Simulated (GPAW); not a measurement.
# Nb on a Mo site in Si2Mo: the Nb L₃ absorption edge

What would an atomic-resolution core-loss or X-ray measurement see at and around this defect? System: Nb on a Mo site in Si2Mo.

Calculated with GPAW 26.7.0; X-ray absorption from dipole matrix elements to empty bands, plane-wave PAW PBE.

Report form: the programs' logs are mostly left out.

The database entry behind the starting cell is an old determination (1927), so it need not match the best structure at ambient conditions.

## 1. The structure

The cell holds 15 atoms: 1 Nb, 4 Mo and 10 Si. Cell: a = 6.407 Å, b = 6.407 Å, c = 6.407 Å, α = 67.9°, β = 104.3°, γ = 67.9°. It derives from Si2Mo. Nb on a Mo site, neutral, in a 15-site supercell of Si2Mo.

## 2. Relaxation

Bond lengths around the absorber set the edge shape, so the atoms are relaxed before any spectrum.

relax.py

```python
import numpy as np
from ase import Atoms
from ase.parallel import parprint, paropen
from gpaw import GPAW, PW, FermiDirac, Mixer, MixerDif, setup_paths
from ase.optimize import BFGS

atoms = Atoms('NbMo4Si10',
    cell=[[1.6, 4.8, -3.9305],
     [4.8, -1.6, -3.9305],
     [-1.6, -4.8, -3.9305]],
    scaled_positions=[[0.9983983, 0.0067664, 0.9945839],
     [0.2, 0.4, 0.4],
     [0.5974601, 0.1990372, 0.2049988],
     [0.3998597, 0.8019073, 0.7969858],
     [0.8, 0.6, 0.6],
     [0.3333706, 0.0017638, 0.3274078],
     [0.5246857, 0.398179, 0.726714],
     [0.935428, 0.1968265, 0.5373345],
     [0.7377984, 0.7951343, 0.136224],
     [0.1299451, 0.6013061, 0.9274956],
     [0.669538, 0.000858, 0.6645658],
     [0.8596394, 0.4034501, 0.0613169],
     [0.2668355, 0.1961633, 0.8676602],
     [0.0664269, 0.8013449, 0.467686],
     [0.463834, 0.5992711, 0.2668876]],
    magmoms=[0.5, 0.0, 0.0, 0.0, 0.0, 0.0, 0.0, 0.0, 0.0, 0.0, 0.0, 0.0, 0.0, 0.0, 0.0],
    pbc=True)
atoms.calc = GPAW(legacy_gpaw=True, mode=PW(400, force_complex_dtype=True), xc='PBE', setups={},
    kpts={'size': (3, 3, 3), 'gamma': True}, occupations=FermiDirac(0.08),
    charge=0, mixer=MixerDif(0.05, 8, 50), maxiter=150,
    convergence={'density': 0.0001, 'eigenstates': 1e-6}, txt='relax.txt')
steps = []
opt = BFGS(atoms, logfile='-')
opt.attach(lambda: steps.append([atoms.get_potential_energy(), float(np.linalg.norm(atoms.get_forces(), axis=1).max())]))
done = opt.run(fmax=0.06, steps=35)
out = dict(done=bool(done), steps=steps, frac=atoms.get_scaled_positions().tolist())
import json
with paropen('out.json', 'w') as f:
    json.dump(out, f)
```

The run is started by

```
> OMP_NUM_THREADS=1 mpirun -n 4 gpaw python relax.py
```

The job ended after 5.4 min (4 MPI ranks of Arm Neoverse V1, shared host; peak memory 0.49 GiB).

In 5 steps the energy fell by 123 meV (energies extrapolated to zero smearing) and the largest force to 0.056 eV/Å. Atom 7 (Si; the text counts from 1, the script from 0) is among those that moved most, by 0.06 Å.

## 3. The field without a hole

The ground state comes first: it tells whether the system has a gap, which decides how the excited electron is treated.

scf.py

```python
import numpy as np
from ase import Atoms
from ase.parallel import parprint, paropen
from gpaw import GPAW, PW, FermiDirac, Mixer, MixerDif, setup_paths
from gpaw.test import gen
setup_paths.insert(0, '.')
gen('Nb', name='nch2p', xcname='PBE', corehole=(2, 1, 0), write_xml=True)
from gpaw.mpi import world
world.barrier()

atoms = Atoms('NbMo4Si10',
    cell=[[1.6, 4.8, -3.9305],
     [4.8, -1.6, -3.9305],
     [-1.6, -4.8, -3.9305]],
    scaled_positions=[[0.9989065, 0.0000485, 0.9986123],
     [0.19892, 0.3997723, 0.3988757],
     [0.5986419, 0.2006481, 0.1981345],
     [0.3988458, 0.7998891, 0.7987978],
     [0.7989763, 0.600092, 0.5985078],
     [0.3344371, 0.0007849, 0.3339351],
     [0.5306152, 0.4019548, 0.7325176],
     [0.933185, 0.2022623, 0.5306971],
     [0.7332494, 0.7976121, 0.135058],
     [0.1347035, 0.597972, 0.9328229],
     [0.6636164, 0.9998594, 0.6630839],
     [0.8623466, 0.4027733, 0.0640563],
     [0.2658216, 0.2005395, 0.8634886],
     [0.0644882, 0.7996805, 0.4661988],
     [0.4665723, 0.5981497, 0.2651273]],
    magmoms=[0.5, 0.0, 0.0, 0.0, 0.0, 0.0, 0.0, 0.0, 0.0, 0.0, 0.0, 0.0, 0.0, 0.0, 0.0],
    pbc=True)
atoms.calc = calc = GPAW(legacy_gpaw=True, mode=PW(400, force_complex_dtype=True), xc='PBE', setups={0: 'nch2p'},
    kpts={'size': (3, 4, 3), 'gamma': True}, occupations=FermiDirac(0.05),
    charge=0, mixer=MixerDif(0.05, 8, 50), maxiter=150,
    convergence={'density': 0.0001, 'eigenstates': 1e-6}, txt='scf.txt')
energy = atoms.get_potential_energy() + calc.get_reference_energy()
ef = calc.get_fermi_level()
out = dict(energy=energy, fermi=ef, forces=atoms.get_forces().tolist(), magmoms=atoms.get_magnetic_moments().tolist())
parprint(f'all-electron energy {energy:.4f} eV, Fermi level {ef:.4f} eV')
ev = np.array([[calc.get_eigenvalues(k, s) for k in range(len(calc.get_ibz_k_points()))] for s in range(calc.get_number_of_spins())])
out['homo'], out['lumo'], out['counts'] = ev[ev < ef].max(), ev[ev > ef].min(), sorted(set((ev < ef).sum((0, 2)).tolist()))
out['filled'] = (ev[:, 0] < ef).sum(1).tolist()
import json
with paropen('out.json', 'w') as f:
    json.dump(out, f)
```

The run is started by

```
> OMP_NUM_THREADS=1 mpirun -n 4 gpaw python scf.py
```

Run time: 2.1 min. Hardware: 4 MPI ranks; peak memory 0.45 GiB.

The mesh shows no gap, so the system is treated as a metal and the core electron is put at the Fermi level (neutral cell).

## 4. Reference energy of the cell

The photon energy needs a difference of total energies, so the cell and mesh of the coming hole run are first run without a hole.

Edit scf.py of step 3 so:

```diff
@@ -32,3 +32,3 @@
 atoms.calc = calc = GPAW(legacy_gpaw=True, mode=PW(400, force_complex_dtype=True), xc='PBE', setups={0: 'nch2p'},
-    kpts={'size': (3, 4, 3), 'gamma': True}, occupations=FermiDirac(0.05),
+    kpts={'size': (3, 3, 3), 'gamma': True}, occupations=FermiDirac(0.1),
     charge=0, mixer=MixerDif(0.05, 8, 50), maxiter=150,
```

It took 1.8 min on 4 MPI ranks; peak memory 0.44 GiB; 7.3 min of CPU time.

Reference energy: -623422.108 eV with the cores included.

## 5. Spectrum with XCH, Nb atom 1

The holes are 6.4 Å apart. In GPAW the data set carries the hole's charge, so charge=0 means a charged cell and charge=-1 a neutral one. The excited electron is kept in the cell, where it fills the lowest empty states and screens the hole. After the field has converged, empty bands are computed with the density fixed and the dipole matrix elements are summed.

The absorber has 8 Si at 2.62 Å, 2 Si at 2.64 Å and 4 Mo at 3.20 Å (14-fold; the defect atom itself).

xas.py

```python
import numpy as np
from ase import Atoms
from ase.parallel import parprint, paropen
from gpaw import GPAW, PW, FermiDirac, Mixer, MixerDif, setup_paths
from gpaw.test import gen
setup_paths.insert(0, '.')
gen('Nb', name='fch2p', xcname='PBE', corehole=(2, 1, 1), write_xml=True)
from gpaw.mpi import world
world.barrier()

atoms = Atoms('NbMo4Si10',
    cell=[[1.6, 4.8, -3.9305],
     [4.8, -1.6, -3.9305],
     [-1.6, -4.8, -3.9305]],
    scaled_positions=[[0.9989065, 0.0000485, 0.9986123],
     [0.19892, 0.3997723, 0.3988757],
     [0.5986419, 0.2006481, 0.1981345],
     [0.3988458, 0.7998891, 0.7987978],
     [0.7989763, 0.600092, 0.5985078],
     [0.3344371, 0.0007849, 0.3339351],
     [0.5306152, 0.4019548, 0.7325176],
     [0.933185, 0.2022623, 0.5306971],
     [0.7332494, 0.7976121, 0.135058],
     [0.1347035, 0.597972, 0.9328229],
     [0.6636164, 0.9998594, 0.6630839],
     [0.8623466, 0.4027733, 0.0640563],
     [0.2658216, 0.2005395, 0.8634886],
     [0.0644882, 0.7996805, 0.4661988],
     [0.4665723, 0.5981497, 0.2651273]],
    magmoms=[0.5, 0.0, 0.0, 0.0, 0.0, 0.0, 0.0, 0.0, 0.0, 0.0, 0.0, 0.0, 0.0, 0.0, 0.0],
    pbc=True)
atoms.calc = calc = GPAW(legacy_gpaw=True, mode=PW(400, force_complex_dtype=True), xc='PBE', setups={0: 'fch2p'},
    kpts={'size': (3, 3, 3), 'gamma': True}, occupations=FermiDirac(0.1),
    charge=-1, mixer=MixerDif(0.05, 8, 50), maxiter=150,
    convergence={'density': 0.0001, 'eigenstates': 1e-6}, txt='scf.txt')
energy = atoms.get_potential_energy() + calc.get_reference_energy()
ef = calc.get_fermi_level()
out = dict(energy=energy, fermi=ef, forces=atoms.get_forces().tolist(), magmoms=atoms.get_magnetic_moments().tolist())
parprint(f'all-electron energy {energy:.4f} eV, Fermi level {ef:.4f} eV')
ev = np.array([[calc.get_eigenvalues(k, s) for k in range(len(calc.get_ibz_k_points()))] for s in range(calc.get_number_of_spins())])
out['homo'], out['lumo'], out['counts'] = ev[ev < ef].max(), ev[ev > ef].min(), sorted(set((ev < ef).sum((0, 2)).tolist()))
out['filled'] = (ev[:, 0] < ef).sum(1).tolist()

from ase.units import Ha
from gpaw.xas import dipole_matrix_elements
nb = int(calc.get_number_of_electrons() / 2) + 121
top, nb = nb, nb + 8 + nb // 12
nscf = calc.fixed_density(kpts={'size': (4, 4, 4), 'gamma': True}, nbands=nb,
    convergence={'bands': top, 'eigenstates': 5e-3}, maxiter=60, txt='nscf.txt')
cell = atoms.cell.array
ops = [cell.T @ U.T @ np.linalg.inv(cell.T) for U in nscf.wfs.kd.symmetry.op_scc]
E = np.arange(-6, 28, 0.1)
fwhm = np.interp(E, [4, 25], [1.66, 3.5])
Y, X, zero, highest = 0, 0, 1e9, 1e9
for spin in range(nscf.get_number_of_spins()):
    wfs = nscf.wfs
    mine = wfs.bd.get_slice()  # this rank's bands
    A = dipole_matrix_elements(wfs.setups[0])
    eps = np.zeros((wfs.kd.nibzkpts, nb))
    d = np.zeros((3, A.shape[1], wfs.kd.nibzkpts, nb), complex)
    for kpt in wfs.kpt_u:
        if kpt.s == spin and 0 in kpt.P_ani:
            eps[kpt.k, mine] = kpt.eps_n * Ha
            d[:, :, kpt.k, mine] = (kpt.weight * wfs.nspins / 2) ** 0.5 * np.inner(A, kpt.P_ani[0])
    world.sum(eps)
    world.sum(d)
    T = np.einsum('amkn,bmkn->abkn', d, d.conj()).real
    T = sum(np.einsum('ai,ijkn,bj->abkn', R, T, R) for R in ops) / len(ops)
    empty = eps > ef
    zero, highest = min(zero, eps[empty].min()), min(highest, eps[:, top - 1].min())
    lines = [(eps, T, empty)] if spin == 0 else lines + [(eps, T, empty)]
for eps, T, empty in lines:
    f = np.einsum('aakn->akn', T).reshape(3, -1)
    x = eps.ravel() - zero
    w = np.interp(x, E, fwhm) / 2.35482
    g = np.exp(-0.5 * ((E[:, None] - x) / w) ** 2) / (w * (2 * np.pi) ** 0.5)
    Y = Y + (f * empty.ravel()) @ g.T
    X = X + (f * ~empty.ravel()) @ g.T
out.update(E=E.round(2).tolist(), xas=Y.tolist(), xes=X.tolist(), zero=zero, valid=highest - zero, nk=len(eps), nb=nb)
for i in range(0, len(E), 10):
    parprint(f'{E[i]:7.2f}', *(f'{v:10.3e}' for v in Y[:, i]))
import json
with paropen('out.json', 'w') as f:
    json.dump(out, f)
```

The run is started by

```
> OMP_NUM_THREADS=1 mpirun -n 4 gpaw python xas.py
```

The job ended after 7.2 min (4 MPI ranks; peak memory 0.79 GiB).

The Nb L₃ spectrum, Nb atom 1, excited-electron core hole (neutral cell) (energy from the lowest empty level; intensity scaled to a mean of 1 over the first 20 eV):

| E (eV) | isotropic | ε ∥ x | ε ∥ z |
| --- | --- | --- | --- |
| -2.0 | 0.00 | 0.00 | 0.00 |
| -1.0 | 0.04 | 0.04 | 0.03 |
| 0.0 | 0.41 | 0.44 | 0.36 |
| 1.0 | 1.52 | 1.61 | 1.33 |
| 2.0 | 2.67 | 2.76 | 2.50 |
| 3.0 | 2.39 | 2.37 | 2.41 |
| 4.0 | 2.05 | 1.94 | 2.25 |
| 5.0 | 1.56 | 1.49 | 1.71 |
| 6.0 | 1.25 | 1.28 | 1.18 |
| 7.0 | 1.01 | 1.02 | 1.00 |
| 8.0 | 0.83 | 0.79 | 0.91 |
| 9.0 | 0.75 | 0.70 | 0.84 |
| 10.0 | 0.69 | 0.66 | 0.73 |
| 11.0 | 0.61 | 0.62 | 0.61 |
| 12.0 | 0.59 | 0.61 | 0.53 |
| 13.0 | 0.61 | 0.65 | 0.53 |
| 14.0 | 0.57 | 0.59 | 0.52 |
| 15.0 | 0.46 | 0.45 | 0.47 |
| 16.0 | 0.40 | 0.38 | 0.46 |
| 17.0 | 0.43 | 0.39 | 0.49 |
| 18.0 | 0.47 | 0.46 | 0.51 |
| 19.0 | 0.52 | 0.53 | 0.49 |
| 20.0 | 0.53 | 0.56 | 0.46 |
| 21.0 | 0.49 | 0.52 | 0.42 |
| 22.0 | 0.43 | 0.44 | 0.39 |
| 23.0 | 0.38 | 0.40 | 0.35 |
| 24.0 | 0.36 | 0.37 | 0.32 |
| 25.0 | 0.34 | 0.36 | 0.31 |
| 26.0 | 0.33 | 0.34 | 0.31 |
| 27.0 | 0.34 | 0.34 | 0.33 |

Main maxima below 26 eV (height): 2.2 eV (2.72) and 19.6 eV (0.53). At an L edge the dipole rule selects empty d (and weakly s) states on the absorber, and the strong line at the onset measures the empty part of its d band.

The energy difference (zero at 2387 eV) isn't read as a photon energy: for so heavy an absorber the terms left out (core spin–orbit splitting, the hole's spin, the functional's error) amount to tens of eV or more.

## 6. Cell without a hole, the energy reference

The absorbing element, whose data set is made anew, changes for the next run, so it gets a reference energy of its own.

Edit scf.py of step 4 so:

```diff
@@ -6,3 +6,3 @@
 setup_paths.insert(0, '.')
-gen('Nb', name='nch2p', xcname='PBE', corehole=(2, 1, 0), write_xml=True)
+gen('Si', name='nch1s', xcname='PBE', corehole=(1, 0, 0), write_xml=True)
 from gpaw.mpi import world
@@ -31,3 +31,3 @@
     pbc=True)
-atoms.calc = calc = GPAW(legacy_gpaw=True, mode=PW(400, force_complex_dtype=True), xc='PBE', setups={0: 'nch2p'},
+atoms.calc = calc = GPAW(legacy_gpaw=True, mode=PW(400, force_complex_dtype=True), xc='PBE', setups={8: 'nch1s'},
     kpts={'size': (3, 3, 3), 'gamma': True}, occupations=FermiDirac(0.1),
```

The run is started by

```
> OMP_NUM_THREADS=1 mpirun -n 4 gpaw python scf.py
```

Elapsed: 1.8 min, on 4 MPI ranks; peak memory 0.45 GiB.

Reference energy: -623422.108 eV with the cores included.

## 7. Spectrum with XCH, Si atom 9

The holes are 6.4 Å apart. The excited electron is kept in the cell, where it fills the lowest empty states and screens the hole. After the field has converged, empty bands are computed with the density fixed and the dipole matrix elements are summed.

The absorber has 1 Mo at 2.60 Å, 2 Si at 2.60 Å, 1 Mo at 2.61 Å, 1 Si at 2.61 Å, 1 Mo at 2.62 Å, 1 Si at 2.62 Å, 1 Nb at 2.62 Å, 1 Mo at 2.63 Å, 1 Si at 2.64 Å and 4 Si at 3.17 to 3.22 Å (14-fold; 2.6 Å from the defect atom).

Edit xas.py of step 5 so:

```diff
@@ -6,3 +6,3 @@
 setup_paths.insert(0, '.')
-gen('Nb', name='fch2p', xcname='PBE', corehole=(2, 1, 1), write_xml=True)
+gen('Si', name='fch1s', xcname='PBE', corehole=(1, 0, 1), write_xml=True)
 from gpaw.mpi import world
@@ -31,3 +31,3 @@
     pbc=True)
-atoms.calc = calc = GPAW(legacy_gpaw=True, mode=PW(400, force_complex_dtype=True), xc='PBE', setups={0: 'fch2p'},
+atoms.calc = calc = GPAW(legacy_gpaw=True, mode=PW(400, force_complex_dtype=True), xc='PBE', setups={8: 'fch1s'},
     kpts={'size': (3, 3, 3), 'gamma': True}, occupations=FermiDirac(0.1),
@@ -52,3 +52,3 @@
 E = np.arange(-6, 28, 0.1)
-fwhm = np.interp(E, [4, 25], [1.66, 3.5])
+fwhm = np.interp(E, [4, 25], [0.9, 3.5])
 Y, X, zero, highest = 0, 0, 1e9, 1e9
@@ -57,3 +57,3 @@
     mine = wfs.bd.get_slice()  # this rank's bands
-    A = dipole_matrix_elements(wfs.setups[0])
+    A = dipole_matrix_elements(wfs.setups[8])
     eps = np.zeros((wfs.kd.nibzkpts, nb))
@@ -61,5 +61,5 @@
     for kpt in wfs.kpt_u:
-        if kpt.s == spin and 0 in kpt.P_ani:
+        if kpt.s == spin and 8 in kpt.P_ani:
             eps[kpt.k, mine] = kpt.eps_n * Ha
-            d[:, :, kpt.k, mine] = (kpt.weight * wfs.nspins / 2) ** 0.5 * np.inner(A, kpt.P_ani[0])
+            d[:, :, kpt.k, mine] = (kpt.weight * wfs.nspins / 2) ** 0.5 * np.inner(A, kpt.P_ani[8])
     world.sum(eps)
```

The run is started by

```
> OMP_NUM_THREADS=1 mpirun -n 4 gpaw python xas.py
```

The job ended after 6.6 min (4 MPI ranks; peak memory 0.8 GiB; 26 min of CPU time).

The Si K spectrum, Si atom 9, excited-electron core hole (neutral cell) (energy from the lowest empty level; intensity scaled to a mean of 1 over the first 20 eV):

```
E (eV)  isotropic  ε ∥ x  ε ∥ y  ε ∥ z
  -2.0       0.00   0.00   0.00   0.00
  -1.4       0.00   0.00   0.00   0.00
  -0.8       0.00   0.01   0.00   0.00
  -0.2       0.12   0.16   0.14   0.07
   0.4       0.53   0.69   0.65   0.25
   1.0       0.88   1.10   1.10   0.45
   1.6       1.28   1.50   1.47   0.88
   2.2       1.41   1.52   1.54   1.17
   2.8       1.39   1.28   1.33   1.57
   3.4       1.65   1.54   1.53   1.88
   4.0       1.70   1.62   1.56   1.91
   4.6       1.54   1.41   1.36   1.84
   5.2       1.51   1.39   1.40   1.73
   5.8       1.48   1.44   1.44   1.56
   6.4       1.48   1.38   1.39   1.66
   7.0       1.36   1.20   1.22   1.66
   7.6       1.18   1.02   1.04   1.47
   8.2       1.12   1.04   1.04   1.27
   8.8       1.09   1.11   1.10   1.06
   9.4       1.01   1.07   1.08   0.89
  10.0       0.96   1.03   1.05   0.79
  10.6       0.90   0.97   0.98   0.75
  11.2       0.84   0.88   0.88   0.78
  11.8       0.80   0.79   0.79   0.80
  12.4       0.76   0.75   0.74   0.79
  13.0       0.74   0.73   0.72   0.76
  13.6       0.70   0.69   0.68   0.75
  14.2       0.65   0.62   0.62   0.72
  14.8       0.60   0.57   0.57   0.65
  15.4       0.57   0.56   0.55   0.61
  16.0       0.59   0.57   0.57   0.65
  16.6       0.64   0.59   0.59   0.75
  17.2       0.70   0.63   0.63   0.84
  17.8       0.74   0.67   0.68   0.86
  18.4       0.76   0.73   0.74   0.82
  19.0       0.77   0.78   0.78   0.74
  19.6       0.76   0.80   0.81   0.67
  20.2       0.76   0.82   0.83   0.63
  20.8       0.75   0.82   0.82   0.60
  21.4       0.73   0.81   0.81   0.57
  22.0       0.70   0.78   0.78   0.55
  22.6       0.67   0.75   0.75   0.52
  23.2       0.64   0.71   0.71   0.49
  23.8       0.61   0.68   0.68   0.48
  24.4       0.60   0.66   0.67   0.48
  25.0       0.61   0.67   0.67   0.49
  25.6       0.64   0.70   0.70   0.53
  26.2       0.68   0.73   0.73   0.58
  26.8       0.72   0.76   0.76   0.65
```

Main maxima below 24 eV (height): 2.1 eV (1.41), 3.8 eV (1.72) and 19.1 eV (0.77). A K edge sees empty p states on the absorber.

The total-energy difference is 1836.23 eV. The tabulated edge of the element is 1839 eV. The functional leaves an error of a few eV in such absolute values.

(Part 1 of 2 ends here.)

[Logs are printed without paths, hosts, clocks, repeated set-up lines and the standing remarks that a program may print on its own settings, such as how far it seeks lower states.]

[Hosts, paths, dates, database ids (printed as entryN), source tags and the programs' standing remarks are cut or masked in the printed files.]

[Lists of maxima count a maximum above −3 eV only where it reaches 4 % of the highest in the window and stands out from its surroundings by 2 % of it (1.5 % where it reaches 55 %); shoulders and weaker maxima are passed over, and of the rest the first, up to two pre-edge ones and the few strongest are named.]
